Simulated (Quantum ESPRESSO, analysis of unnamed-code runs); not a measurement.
# Calculated records

Some values are withheld and marked by numbers in brackets.

A hop of O in HfO2 (P2_1/c), charge +2 (Quantum ESPRESSO). The cell holds 47 atoms: 16 Hf and 31 O. Cell: a = 9.411 Å, b = 8.427 Å, c = 9.411 Å, α = 110.9°, β = 113.5°, γ = 108.4°. It derives from HfO2 (space group P2_1/c). Nearest the centre at fractional (0.641, 0.628, 0.701): O31 at 1.05 Å, Hf8 at 1.85 Å, Hf10 at 1.90 Å, O22 at 2.47 Å, O20 at 2.54 Å, O24 at 2.58 Å, O38 at 2.81 Å, Hf3 at 2.82 Å. The cell carries charge +2. The calculation used Quantum ESPRESSO plane-wave DFT, PBEsol, GBRV 1.5 PBEsol potentials; relaxation of all atoms of a defect supercell at fixed charge in a uniform background (and 1 further level or step) in Quantum ESPRESSO 7.5, with cutoff 489.805 eV, 192 bands, potential files Hf: hf_pbesol_v1.uspp.F.UPF, O: o_pbesol_v1.2.uspp.F.UPF, valence Hf: 12.0, O: 6.0 e, potential kinds Hf: us, O: us, k points zone centre in one of its runs. The barrier forward is [1] and the barrier backward is 0.13 eV. The end less start is 0.94 eV and the hop length is 1.93 Å. The band iterations, as the log counts them are 12. It took 3 runs, 43 min in all on 4 MPI ranks of Arm Neoverse V1, shared host (the runs of this entry). The cell carries charge +2 in a uniform background. The program's warnings: negative rho. What this leaves open: sampling at the zone centre alone can move energies of charged and open-shell states by tenths of an eV or more in cells of this size; periodic copies of the defect are only 8.4 Å apart; spin–orbit coupling, which can matter with heavy atoms, is left out. The cutoff of 36 Ry is under the 40 Ry advised for these potentials.

Q: Give the missing entries.

[1] barrier forward (V_O hop (2.5 A)): 1.07 eV. The top of the band lies 1.07 eV above the start and 0.13 eV above the end.

[Hosts, paths, dates, database ids (printed as entryN), source tags and the programs' standing remarks are cut or masked in the printed files.]
